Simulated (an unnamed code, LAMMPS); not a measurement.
**Amorphous ZrO2 at 5.04 g/cm^3 (84 atoms): geometry optimisation**

How does amorphous ZrO2 at 5.04 g/cm^3 (84 atoms) relax, and what do bonds, charges and levels look like afterwards?

Main program and level: unnamed code; Kohn-Sham DFT, PBE, PAW (set soft_2), plane waves.

Report form: the programs' logs are mostly left out.

## (1) Starting point

The cell holds 84 atoms: 28 Zr and 56 O. Its edges and angles: a = 10.434 Å, b = 10.434 Å, c = 10.434 Å, α = 90.0°, β = 90.0°, γ = 90.0°. 84 atoms (28 Zr, 56 O) placed at random at 5.04 g/cm³, melted at 5000 K for 10 ps at fixed volume with the Morse and Coulomb pair potential with partial charges (Pedone, Malavasi, Menziani, Cormack and Segre, J. Phys. Chem. B 110, 11780 (2006)). Quenched from 5000 K to 300 K at 50 K/ps and fixed volume, held 5 ps, then minimised at fixed cell. The density is one point of a scan and needn't be that of the real material.

What the set-up can't give: The quench rate of 50 K/ps is many orders above laboratory rates, so the cell is likely richer in defects and strain than a real sample. The network of bonds at the start is that of the classical potential that made the cell. Only the Γ point is sampled in the main run, in a cell whose shortest periodic width is 10 Å.

## (2) The classical run that made the cell

A classical potential supplies the starting structure, since it reaches far longer times than DFT.

This step: classical MD, Morse and Coulomb pair potential with partial charges (Pedone, Malavasi, Menziani, Cormack and Segre, J. Phys. Chem. B 110, 11780 (2006)) (LAMMPS 22 Jul 2025 - Update 4).

in.lmp

```
# melt-quench of Zr28O56
units metal
atom_style charge
boundary p p p
region box block 0 10.4337 0 10.4337 0 10.4337
create_box 2 box
mass 1 91.2240   # Zr
mass 2 15.9990   # O
create_atoms 1 random 28 35088 NULL overlap 1.5 maxtry 2000
create_atoms 2 random 56 35095 NULL overlap 1.5 maxtry 2000
pair_style hybrid/overlay pedone 5.5 coul/long 8.0
pair_coeff * * coul/long
pair_coeff 1 2 pedone 0.206237 2.479675 2.436997 1   # Zr-O
pair_coeff 2 2 pedone 0.042395 1.379316 3.618701 22   # O-O
set type 1 charge 2.4
set type 2 charge -1.2
kspace_style pppm 1.0e-4
neigh_modify delay 0 every 1 check yes
thermo_style custom step time temp pe press density
thermo_modify norm yes
timestep 0.002
thermo 100
min_style cg
minimize 1e-4 1e-4 200 2000
reset_timestep 0
velocity all create 5000 35089 mom yes dist gaussian
fix lim all nve/limit 0.05
fix lan all langevin 5000 5000 0.2 35090 zero yes
thermo 500
run 1000 post no
unfix lim
unfix lan
thermo 833
fix md all nvt temp 5000 5000 0.2
run 5000 post no
unfix md
thermo 4700
fix md all nvt temp 5000 300 0.2
run 47000 post no
unfix md
thermo 1250
fix md all nvt temp 300 300 0.2
run 2500 post no
unfix md
thermo 100
min_style cg
minimize 0 1e-3 2000 20000
write_dump all custom glass.dump id type xs ys zs modify sort id
```

Run with:

```sh
> lmp -in in.lmp -log none -nocite
```

## (3) Single point at the start

The forces at the start show how far the geometry lies from a minimum of this functional.

input.yaml

```yaml
crystal:
  lattice:
    - [10.4337, 0.0, 0.0]
    - [0.0, 10.4337, 0.0]
    - [0.0, 0.0, 10.4337]
  atoms:
    - { symbol: Zr, position: [0.99066, 0.28765, 0.70364] }
    - { symbol: Zr, position: [0.93684, 0.9497, 0.39571] }
    - { symbol: Zr, position: [0.73393, 0.04604, 0.86] }
    - { symbol: Zr, position: [0.43876, 0.03665, 0.75366] }
    - { symbol: Zr, position: [0.26231, 0.42266, 0.31454] }
    - { symbol: Zr, position: [0.61661, 0.51671, 0.28467] }
    - { symbol: Zr, position: [0.36195, 0.12857, 0.1192] }
    - { symbol: Zr, position: [0.3953, 0.65841, 0.48874] }
[... 72 atom lines left out ...]
    - { symbol: O, position: [0.33032, 0.60227, 0.6773] }
    - { symbol: O, position: [0.76663, 0.92504, 0.30256] }
    - { symbol: O, position: [0.12061, 0.78538, 0.13078] }
    - { symbol: O, position: [0.54619, 0.20096, 0.1361] }
kpoints:
  mp_grid: { grid: [1, 1, 1] }
hamiltonian:
  xc: pbe
scf:
  occupations: { method: fermi_dirac, width: 0.025 }
output:
  forces: true
```

Run with:

```sh
> dft run input.yaml --threads 4 --pin off --max-ram 8192MiB --backend cpu --events-out ev --progress --plain --runs-dir out
```

The job ended after 13 s (4 threads of Arm Neoverse V2, shared host; peak memory 1.5 GiB; 51 s of CPU time).

Numbers from this run:

```
free energy            : -149055.8938 eV
free energy per atom   : -1774.4749 eV/atom
SCF cycles             : 11
r.m.s. force component : 0.3866 eV/Å
longest force          : 1.775 eV/Å
Fermi energy           : 10.04 eV
```

The r.m.s. force component of 0.39 eV/Å sets the starting point.

Neighbours are counted within 2.82 Å (O-Zr).

Length of the force by element and coordination:

```
element  coordination  atoms  mean length of the force (eV/Å)  spread   least   most
      O           all     56                            0.429   0.213  0.0285  0.950
      O             2      3                            0.465   0.107   0.340  0.602
      O             3     47                            0.437   0.226  0.0285  0.950
      O             4      6                            0.349  0.0968   0.190  0.463
     Zr           all     28                            0.862   0.378   0.277   1.77
     Zr             5      2                             1.10  0.0964    1.01   1.20
     Zr             6     21                            0.810   0.398   0.277   1.77
     Zr             7      5                            0.983   0.286   0.595   1.36
```

## (4) Relaxation

The atoms are relaxed in the fixed cell, aiming at the force tolerance of the input.

input.yaml, as its differences from that of step 3:

```diff
@@ -15 +15,4 @@
   forces: true
+relax:
+  f_tol: 0.04
+  max_steps: 250
```

Run time: 1.7 min. Hardware: 4 threads; peak memory 1.5 GiB.

Step by step:

```
step  energy less that of the first step (eV)  largest force component (eV/Å)
   1                                   0.0000                          1.7276
   2                                  -0.8441                          0.8570
   3                                  -1.2919                          0.6033
   4                                  -1.7937                          0.3444
   5                                  -1.9042                          0.3550
   6                                  -1.9833                          0.2900
   7                                  -2.0222                          0.1983
   8                                  -2.0745                          0.1370
   9                                  -2.0994                          0.1342
  10                                  -2.1185                          0.1224
  11                                  -2.1294                          0.0593
  12                                  -2.1308                          0.0352
```

The atoms that moved most (Å):

```
atom      dx      dy      dz  length
Zr17  -0.389   0.167   0.574   0.714
 O72   0.044  -0.562  -0.218   0.604
 O37   0.267   0.039  -0.539   0.603
 Zr5  -0.376   0.276   0.317   0.564
 O81   0.545   0.095   0.083   0.560
 O33   0.131   0.057   0.539   0.557
 O52   0.513   0.021   0.052   0.516
Zr14  -0.291   0.385  -0.044   0.485
```

The relaxation changed the energy by -25.4 meV/atom, and atoms moved by 0.27 Å r.m.s., 0.71 Å at most.

## (5) Structure statistics after relaxation

Bonds before and after, by the cutoffs listed below:

```
pair  bonds before  bonds after  mean before (Å)  mean after (Å)  spread before (Å)  spread after (Å)
O-Zr           171          172            2.166           2.162              0.121             0.132
```

Density 5.04 g/cm³, 13.52 Å³ an atom.

g(r), total and by pair (bins of 0.1 Å):

```
r (Å)  total   O-O  O-Zr  Zr-Zr
 1.85   0.00  0.00  0.00   0.00
 1.95   0.40  0.00  0.90   0.00
 2.05   2.78  0.00  6.27   0.00
 2.15   4.25  0.00  9.56   0.00
 2.25   1.02  0.00  2.30   0.00
 2.35   0.66  0.00  1.48   0.00
 2.45   0.34  0.19  0.58   0.00
 2.55   0.47  0.96  0.09   0.00
 2.65   1.32  2.80  0.16   0.00
 2.75   0.85  1.91  0.00   0.00
 2.85   1.14  2.50  0.07   0.00
 2.95   1.12  2.51  0.00   0.00
 3.05   1.21  2.48  0.25   0.00
 3.15   0.85  1.57  0.23   0.47
 3.25   0.95  1.10  0.54   1.96
 3.35   0.84  0.98  0.20   2.87
 3.45   0.86  0.78  0.44   2.91
 3.55   0.88  0.87  0.55   2.22
 3.65   0.88  0.99  0.69   1.21
 3.75   0.80  0.49  0.86   1.79
 3.85   1.14  0.58  1.01   3.90
 3.95   1.36  0.85  1.70   2.07
 4.05   1.06  0.88  1.12   1.55
 4.15   1.06  1.14  1.08   0.67
 4.25   0.98  0.89  1.18   0.51
 4.35   0.98  0.64  1.34   0.85
 4.45   0.96  0.55  1.48   0.46
 4.55   0.74  0.50  1.09   0.33
 4.65   1.04  0.51  1.68   0.64
 4.75   0.98  0.82  1.30   0.31
 4.85   0.87  0.61  1.22   0.49
 4.95   1.07  0.96  1.27   0.75
 5.05   1.03  1.06  1.11   0.64
 5.15   1.13  1.24  1.09   0.87
```

Bonds by pair of elements; cutoffs follow the first minimum of g(r), held within bounds set by covalent radii, and pairs that aren't listed don't count as bonded:

```
pair A-B  cutoff (Å)  bonds  mean length (Å)  spread (Å)  shortest (Å)  B about A  A about B
    O-Zr        2.88    172             2.16       0.132          1.91       3.07       6.14
```

How many atoms have how many bonded neighbours:

```
element  mean  2   3  4  5   6  7
      O  3.07  5  42  9  0   0  0
     Zr  6.14  0   0  0  2  20  6
```

Bond angles, per cent of each kind in bins of 5°:

```
angle (°)  O-Zr-O  Zr-O-Zr
    60–65     0.4      0.0
    65–70     3.1      0.0
    70–75    10.8      0.0
    75–80    14.1      0.0
    80–85     7.4      0.0
    85–90     9.9      1.1
    90–95     9.9      5.9
   95–100     5.6     13.0
  100–105     3.8     20.0
  105–110     2.7      9.7
  110–115     2.0      7.0
  115–120     3.8      3.8
  120–125     2.5      7.6
  125–130     1.6      9.7
  130–135     2.9      7.0
  135–140     2.2      6.5
  140–145     3.8      2.7
  145–150     2.7      3.8
  150–155     2.0      1.1
  155–160     2.7      1.1
  160–165     2.5      0.0
  165–170     1.8      0.0
  170–175     1.1      0.0
  175–180     0.7      0.0
```

Bond angles (no mean is given where the spread exceeds 20°):

```
  angle  count  mean (°)  spread (°)
 O-Zr-O    446         -           -
Zr-O-Zr    185       115        16.9
```

Bond length by coordination (bonds to H left out):

```
element  coordination  atoms  mean bond length (Å)
      O             2      5                  2.00
      O             3     42                  2.14
      O             4      9                  2.27
     Zr             5      2                  2.06
     Zr             6     20                  2.15
     Zr             7      6                  2.22
```

First main peaks of g(r), for some of the pairs, lie near 2.1 Å (O-Zr). By these cutoffs 75 % of O atoms have 3 and 71 % of Zr atoms have 6 bonded neighbours. Bonds at O atoms with 2 neighbours average 2.00 Å, against 2.27 Å at those with 4.

## (6) Single point at the relaxed geometry

One more single point at the end of the walk gives the fuller output and checks the residual forces.

input.yaml

```yaml
crystal:
  lattice:
    - [10.4337, 0.0, 0.0]
    - [0.0, 10.4337, 0.0]
    - [0.0, 0.0, 10.4337]
  atoms:
    - { symbol: Zr, position: [0.98811, 0.288, 0.70758] }
    - { symbol: Zr, position: [0.93796, 0.95628, 0.39017] }
    - { symbol: Zr, position: [0.72843, 0.04024, 0.86773] }
    - { symbol: Zr, position: [0.435, 0.03535, 0.76385] }
    - { symbol: Zr, position: [0.22625, 0.44909, 0.34489] }
    - { symbol: Zr, position: [0.61304, 0.50243, 0.29298] }
    - { symbol: Zr, position: [0.37247, 0.12579, 0.13793] }
    - { symbol: Zr, position: [0.41156, 0.6599, 0.49083] }
[... 72 atom lines left out ...]
    - { symbol: O, position: [0.38258, 0.61139, 0.68523] }
    - { symbol: O, position: [0.75557, 0.90173, 0.32046] }
    - { symbol: O, position: [0.12179, 0.77656, 0.0873] }
    - { symbol: O, position: [0.55189, 0.20095, 0.1556] }
kpoints:
  mp_grid: { grid: [1, 1, 1] }
hamiltonian:
  xc: pbe
scf:
  occupations: { method: fermi_dirac, width: 0.025 }
output:
  forces: true
  stress: true
  populations: true
  dos:
    method: { smearing: { sigma: 0.08 } }
    de: 0.05
    projected: { site_lists: { O: [O], Zr: [Zr] } }
  eigenvalues: true
  write_density: true
  write_potential: true
  volumetric_format: npy
```

Run time: 19 s. Hardware: 4 threads; peak memory 1.6 GiB.

Read from the output:

```
free energy                                      : -149058.0246 eV
free energy per atom                             : -1774.5003 eV/atom
SCF cycles                                       : 10
pressure                                         : -3.498 GPa
r.m.s. force component                           : 0.00833 eV/Å
longest force                                    : 0.03864 eV/Å
Fermi energy                                     : 10.12 eV
gap (highest filled to lowest empty level) : 3.576 eV
spilling of the projection                       : 0.004386
```

Löwdin charges by element and coordination (they lack the spilled electrons, 0.035 e an atom on average):

```
element  coordination  atoms  mean charge (e)  spread   least    most
      O           all     56           -0.678  0.0305   -0.72  -0.589
      O             2      5           -0.633  0.0266  -0.664  -0.589
      O             3     42           -0.679  0.0276   -0.72  -0.602
      O             4      9           -0.698  0.0185  -0.715  -0.663
     Zr           all     28             1.46  0.0252    1.41    1.51
     Zr             5      2             1.46  0.0084    1.46    1.47
     Zr             6     20             1.46  0.0294    1.41    1.51
     Zr             7      6             1.46  0.0079    1.45    1.47
```

States in the cell by windows of 1 eV, zero at the Fermi level; the larger projections on atomic orbitals stand beside the total:

```
from (eV)  to (eV)  total   O p  Zr d
      -10       -7    0.0   0.0   0.0
       -7       -6   13.7   9.4   3.6
       -6       -5   78.3  54.9  20.0
       -5       -4   73.0  56.0  13.4
       -4       -3   80.2  68.5   8.5
       -3       -2   80.4  73.6   4.7
       -2       -1   10.3   9.7   0.5
       -1        1    0.0   0.0   0.0
        1        2    7.9   0.8   6.6
        2        3   58.2   6.2  48.5
        3        4   72.2  10.6  56.1
```

Between -26 and -10 eV lie 112 more states.

The stored curve holds about 448 of the 672 electrons; the rest, give or take the few that broadening carries across the Fermi level, lie in deeper levels below its range.

The levels nearest the highest filled one (over half full), pooled over k-points and spins:

```
level less the highest filled one (eV)  occupation
                                -0.213           2
                                -0.161           2
                                -0.110           2
                               -0.0549           2
                               -0.0096           2
                                     0           2
                                  3.58           0
                                  3.61           0
                                  3.71           0
                                  3.80           0
                                  3.83           0
                                  3.87           0
```

Valence density in the bc plane at fractional x = 0.007, with atoms of Zr and O within 0.2 Å of it. It is the smooth field of the valence electrons, not physical close to the nuclei.

Ten even steps from '0' (0.0 e/Å³) to '9' (6.8 e/Å³), each cell a mean:
```
00000000221000000001000000000
00000002673000000145300000000
00000002673000000279510000000
00000000121000000134200000000
00000000100000000000000000000
00000002431000000000000001232
10000025553000000000000002555
10000014552001100000000002554
00000001210001100000000001232
00000000000000000232100000000
11000012200000001555200000001
11000037620000001555200000001
00000026520000000232100000001
10000001100001221000122100011
10000000000003772000278300122
00000000121003772000267300011
10000000111001221000112100001
52000000000000000122100000014
95100000000000001455410000027
52000000000001101455410000014
10000000000025410233200000000
00000000000025510000000000000
00000000000012100000000000000
00000000000000000000000000000
```
Columns run along b (10.4 Å), rows up along c (10.4 Å). Atoms in or near the plane, at fractional coordinates: Zr at (0.29, 0.71), Zr at (0.63, 0.53), Zr at (0.65, 0.20), O at (0.00, 0.22), O at (0.51, 0.37), O at (0.66, 0.89), O at (0.31, 0.91), O at (0.75, 0.37).

Electrostatic potential energy in the bc plane at fractional x = 0.007, with atoms of Zr and O within 0.2 Å of it. With pseudopotentials it is smooth inside the atoms' cores, unlike the true potential.

Ten even steps from '_' (-51 eV) to '@' (15 eV), each cell a mean:
```
@@@@@@@@@@@@@@@@##**%%@@@@@@@@@@@@@@@@@@@@@@@@@@@@@@@@@@@@
@@@@@@@@@@@@@@##--::++@@@@@@@@@@@@%%==--**@@@@@@@@@@@@@@@@
@@@@@@@@@@@@@@##--::++@@@@@@@@@@@@##::..==%%@@@@@@@@@@@@@@
@@@@@@@@@@@@@@%%####%%@@@@@@@@@@@@@@++==**@@@@@@@@@@@@@@@@
%%@@@@@@@@@@%%######%%@@@@@@@@@@@@@@@@@@@@@@@@@@@@%%%%##%%
##%%@@@@@@%%**--..::++%%@@@@@@@@@@@@@@@@@@@@@@@@%%**--::==
==%%@@@@@@%%==______--##@@@@@@@@@@@@@@@@@@@@@@@@##--______
++%%@@@@@@%%==______--##%%##%%@@@@@@@@@@@@@@@@@@##--______
##%%@@@@@@%%##++--==##%%@@%%%%@@%%%%####%%@@@@@@%%**--::==
%%@@@@@@@@@@@@%%%%%%%%@@@@@@@@%%##==::--**%%@@@@@@%%%%##%%
##%%@@@@@@@@%%**##@@@@@@@@@@@@##==______--##%%@@@@@@@@@@%%
##%%@@@@@@@@++::--##@@@@@@@@@@%%==______--##%%@@@@@@@@%%%%
%%%%@@@@@@@@**----##@@@@@@@@@@%%##==::--**%%@@@@@@%%%%####
**%%@@@@@@@@@@####%%%%@@@@%%####%%%%##%%%%##**%%@@%%**++++
++##%%@@@@@@@@%%##**##%%%%++::::**@@@@@@**::::++%%%%++----
##%%@@@@@@@@%%##++==++##%%++::::**@@@@@@**--::++%%%%##++++
%%@@@@@@@@@@%%##++++**##@@%%####%%%%####%%####%%@@@@%%%%##
==**@@@@@@@@@@%%######%%@@@@@@@@%%++----++##@@@@@@@@@@%%++
..==%%@@@@@@@@@@@@@@@@@@@@@@@@%%**..____..++%%@@@@@@@@**::
--**@@@@@@@@@@@@@@@@@@@@@@%%%%%%**..____..++%%@@@@@@@@%%==
%%@@@@@@@@@@@@@@@@@@@@@@**====####==::::==##%%@@@@@@@@%%%%
%%%%@@@@@@@@@@@@@@@@@@@@**--==##%%%%####%%%%@@@@@@@@%%%%##
##%%@@@@@@@@@@@@@@@@@@@@%%####@@@@@@@@@@@@@@@@@@@@@@%%####
%%%%@@@@@@@@@@@@@@@@@@@@@@@@@@@@@@@@@@@@@@@@@@@@@@@@%%%%%%
```
Columns run along b (10.4 Å; values clipped at the 3rd and 97th percentile), rows up along c (10.4 Å). Atoms in or near the plane, at fractional coordinates: Zr at (0.29, 0.71), Zr at (0.63, 0.53), Zr at (0.65, 0.20), O at (0.00, 0.22), O at (0.51, 0.37), O at (0.66, 0.89), O at (0.31, 0.91), O at (0.75, 0.37).

Mean Löwdin charges: O -0.68, Zr +1.46 e (they miss 0.44 % of the electrons, so they add up to more than the cell's charge). The largest share in the top eV of filled states is O p (93 % of the projected weight), and in the lowest eV of empty states Zr d (86 % of the projected weight).

Local excerpt of 15 atoms (numbers count through the whole input) about Zr10, which has 7 bonded neighbours where the commonest count for Zr is 6; x, y, z are measured from there.

```
atom      x      y      z  distance (Å)  bonds  Löwdin charge (e)
Zr10   0.00   0.00   0.00          0.00      7               1.46
 O37  -1.12  -1.43  -0.99          2.07      2              -0.59
 O72  -1.39  -0.39   1.53          2.10      2              -0.66
 O71  -0.12   2.07   0.48          2.13      4              -0.70
 O50   1.44  -1.52  -0.46          2.14      3              -0.67
 O44   1.28   0.14   1.81          2.22      3              -0.68
 O57  -0.76   1.02  -1.93          2.31      4              -0.66
 O80   1.79   1.29  -1.17          2.50      3              -0.66
Zr18   0.11  -2.83  -1.44          3.18      6               1.43
 O81  -2.99   1.33  -0.02          3.28      3              -0.72
Zr21   1.50   2.15   2.16          3.40      6               1.46
 Zr9   0.54   2.70  -2.06          3.44      7               1.45
Zr12  -1.84   2.61   1.54          3.55      6               1.47
 O34   0.75  -1.11  -3.34          3.60      3              -0.69
 O40   0.36  -2.61   2.55          3.66      3              -0.69
```

The column of bonds counts only the pairs O-Zr within 2.88 Å; other neighbours, such as metal atoms beside each other in a compound, aren't counted, and periodic images can show an atom twice.

## (7) K-mesh 2×2×2

Large cells are often run on few k-points; this run checks whether the reference had enough.

input.yaml, as its differences from that of step 6:

```diff
@@ -8,3 +8,3 @@
 kpoints:
-  mp_grid: { grid: [1, 1, 1] }
+  mp_grid: { grid: [2, 2, 2] }
 hamiltonian:
@@ -22,4 +22 @@
   eigenvalues: true
-  write_density: true
-  write_potential: true
-  volumetric_format: npy
```

Run time: 2.8 min. Hardware: 4 threads; peak memory 6.1 GiB; 11 min of CPU time.

The program notes that it cut back its work space to fit the memory limit.

Geometry and reference: those of the single point at the relaxed geometry.

Forces differ from those of the single point at the relaxed geometry by 18 meV/Å r.m.s.; the energy by -0.96 meV/atom and the gap by -0.094 eV. It took 2.8 min and 10 cycles; the reference's time can't be set against it, since the two runs asked for unlike analyses.

[end of part 1 of 2]

[Logs are printed without paths, hosts, clocks, repeated set-up lines and the standing remarks that a program may print on its own settings, such as how far it seeks lower states.]

[Hosts, paths, dates, database ids (printed as entryN), source tags and the programs' standing remarks are cut or masked in the printed files.]
